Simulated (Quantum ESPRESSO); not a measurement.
# Bands by layer and vacuum level of monolayer T-ZrS2, strain -2 %, part 4 of 4

How far below the vacuum do the levels of monolayer T-ZrS2, strain -2 % lie, and where along the normal do they sit?

Quantum ESPRESSO 7.5; DFT, PBEsol, plane waves, ultrasoft GBRV pseudopotentials, scalar-relativistic.

So far, gap on the k-mesh (eV): step 2 (relaxing the atoms) 0.777; step 3 (self-consistent run) 0.787.

**5. Bands by layer (continued)**

A(k,E), middle over k along the path and E. Zero: valence-band maximum.

Ten even steps from '_' (0.00 eV⁻¹) to '@' (1.49 eV⁻¹), each cell a mean:
```
____::::------++++==--..__..::--------..______..______..____
____::==++==..__________________....____..--++****==::..____
--++++--::--==--..________________..::**@@%%######%%@@%%++--
%%++--....__....--::..________..--**##++::....____....--**%%
====++++++==----::::--::::::--++++::..________________..--==
____....--====++**##%%%%######==::..________________..::..__
____________________..--==--::::------::..______..::..______
______________________________________..::::::::..__________
________________________..__________________________________
________________........__..........________________________
________....____::::::......::::....::::::........__________
__......____......______________..______..........::......__
====--::::::::..________________......__....______..::--====
__..::::--::..::::--==++++++==--::::--====------------::..__
..........--++==----::......::--------::::..................
::::::::----::--==--::......::--==----::..____________..::::
__________________..::::--::::..________..::..____......____
____________________________________________......__________
____________________________________________________________
____________________________________________________________
____________________________________________________________
____________________________________________________________
```
Columns: k along the path (Å⁻¹) from 0 to 2.79; rows upwards: E (eV) from -7.32 to 4.86.

Peaks of A(k,E) at the labelled points: for each region the eleven nearest the zero at most, each over 6 % of that point's highest, and the highest may be left out; weight and spread sum the levels within three half widths or 0.3 eV, so near peaks share levels. Peaks of the spectral function, the first 40 of 54 rows:

| point | weight on | E (eV) | A (1/eV) | weight near the peak | rms spread of levels (eV) |
| --- | --- | --- | --- | --- | --- |
| K | total | -3.56 | 5.181 | 3 | 0.088 |
| K | total | -2.08 | 4.809 | 3 | 0.131 |
| K | total | 2.52 | 2.395 | 1 | 0 |
| K | total | 3.12 | 4.385 | 2 | 0 |
| K | top | -3.54 | 1.469 | 0.871 | 0.09 |
| K | top | -2.08 | 1.355 | 0.924 | 0.137 |
| K | top | -1.84 | 1.109 | 0.924 | 0.137 |
| K | top | 2.52 | 0.22 | 0.084 | 0 |
| K | top | 3.12 | 0.644 | 0.296 | 0 |
| K | middle | -3.56 | 0.837 | 0.457 | 0.081 |
| K | middle | -2.08 | 1.21 | 0.604 | 0.076 |
| K | middle | 2.52 | 1.24 | 0.522 | 0 |
| K | middle | 3.12 | 2.217 | 1.013 | 0 |
| Γ | total | -4.16 | 2.182 | 1 | 0 |
| Γ | total | -2.7 | 4.309 | 2 | 0 |
| Γ | total | -1.16 | 2.259 | 1 | 0 |
| Γ | total | 0 | 4.347 | 2 | 0 |
| Γ | total | 1.6 | 4.381 | 2 | 0 |
| Γ | total | 2.34 | 2.335 | 1 | 0 |
| Γ | top | -4.16 | 0.531 | 0.243 | 0 |
| Γ | top | -2.7 | 0.993 | 0.459 | 0 |
| Γ | top | -1.16 | 0.7 | 0.31 | 0 |
| Γ | top | 0 | 1.735 | 0.807 | 0 |
| Γ | top | 1.6 | 0.493 | 0.211 | 0 |
| Γ | top | 2.34 | 0.621 | 0.277 | 0 |
| Γ | middle | -4.16 | 0.89 | 0.411 | 0 |
| Γ | middle | -2.7 | 1.54 | 0.717 | 0 |
| Γ | middle | -1.16 | 0.423 | 0.185 | 0 |
| Γ | middle | 0 | 0.283 | 0.116 | 0 |
| Γ | middle | 1.6 | 2.455 | 1.146 | 0 |
| Γ | middle | 2.34 | 0.618 | 0.243 | 0 |
| M | total | -4.66 | 2.174 | 1 | 0 |
| M | total | -3.04 | 2.623 | 2 | 0.209 |
| M | total | -2.6 | 4.401 | 3 | 0.21 |
| M | total | -1.38 | 2.445 | 2 | 0.219 |
| M | total | -0.96 | 2.418 | 2 | 0.219 |
| M | total | 0.78 | 2.173 | 1 | 0 |
| M | total | 3.62 | 2.392 | 2 | 0.212 |
| M | total | 4.02 | 2.394 | 2 | 0.212 |
| M | top | -4.66 | 0.57 | 0.261 | 0 |

States with weight above 0.08 nearest the zero at K of the zone, within the window kept, -4.7 to 4.9 eV (levels that the program groups as degenerate share a row):

| E (eV) | weight, total | weight, top | weight, middle |
| --- | --- | --- | --- |
| -3.56 | 2.00 | 0.55 | 0.34 |
| -3.38 | 1.00 | 0.32 | 0.12 |
| -2.09 | 2.00 | 0.54 | 0.56 |
| -1.81 | 1.00 | 0.39 | 0.05 |
| 2.52 | 1.00 | 0.08 | 0.52 |
| 3.12 | 2.00 | 0.30 | 1.01 |

States with weight above 0.08 nearest the zero at Γ of the zone, within the window kept, -4.7 to 4.9 eV (levels that the program groups as degenerate share a row):

| E (eV) | weight, total | weight, top | weight, middle |
| --- | --- | --- | --- |
| -4.16 | 1.00 | 0.24 | 0.41 |
| -2.70 | 2.00 | 0.46 | 0.72 |
| -1.16 | 1.00 | 0.31 | 0.18 |
| 0.00 | 2.00 | 0.81 | 0.12 |
| 1.60 | 2.00 | 0.21 | 1.15 |
| 2.35 | 1.00 | 0.28 | 0.24 |

States with weight above 0.08 nearest the zero at M of the zone, within the window kept, -4.7 to 4.9 eV (levels that the program groups as degenerate share a row):

| E (eV) | weight, total | weight, top | weight, middle |
| --- | --- | --- | --- |
| -4.66 | 1.00 | 0.26 | 0.22 |
| -3.04 | 1.00 | 0.34 | 0.12 |
| -2.63 | 1.00 | 0.27 | 0.28 |
| -2.58 | 1.00 | 0.26 | 0.16 |
| -1.39 | 1.00 | 0.30 | 0.20 |
| -0.95 | 1.00 | 0.34 | 0.09 |
| 0.79 | 1.00 | 0.21 | 0.30 |
| 3.61 | 1.00 | 0.02 | 0.81 |
| 4.04 | 1.00 | 0.05 | 0.63 |

**6. Outcome**

```yaml
ionisation_potential: 6.22 eV
electron_affinity_kohn_sham: 5.43 eV
```

In words: The valence top of monolayer T-ZrS2, strain -2 % lies 6.22 eV below the vacuum and the lowest empty level 5.43 eV. The gap on the path is indirect, from Γ to M. The strain counts from the parent's lattice, not from this functional's own. The affinity uses the Kohn–Sham gap, which is too small, so the true affinity is lower and the true ionisation potential usually higher.

Wall times in the study that this comes from, which may hold more runs than are used here (ZrS2, 3 atoms, cutoff 544.2 eV), on shared hosts:

| program | run | level | k-mesh | hardware | wall time |
| --- | --- | --- | --- | --- | --- |
| Quantum ESPRESSO's pw.x | relaxation of atoms | PBEsol+D3(BJ) | 6×6×1 | 4 MPI ranks of Intel Xeon at 2.70GHz | 54 s |
| Quantum ESPRESSO's pw.x | SCF | PBEsol | 12×12×1 | 4 MPI ranks of Intel Xeon at 2.70GHz | 29 s |
| Quantum ESPRESSO's pp.x and average.x | post-processing | PBEsol | 12×12×1 | 1 thread of Intel Xeon at 2.70GHz | 3.9 s |
| Quantum ESPRESSO's pw.x | bands at fixed density | PBEsol | – | 4 MPI ranks of Intel Xeon at 2.70GHz | 28 s |

Each time is that of one step. Some steps read the files of earlier runs, which need not all be listed here.

[Logs are printed without paths, hosts, clocks, repeated set-up lines and the standing remarks that a program may print on its own settings, such as how far it seeks lower states.]

[Hosts, paths, dates, database ids (printed as entryN), source tags and the programs' standing remarks are cut or masked in the printed files.]

[Maps of the electrostatic potential energy from the unnamed code leave out the sawtooth potential of an applied field or a dipole correction, so their vacuum need not be flat; work functions include it.]
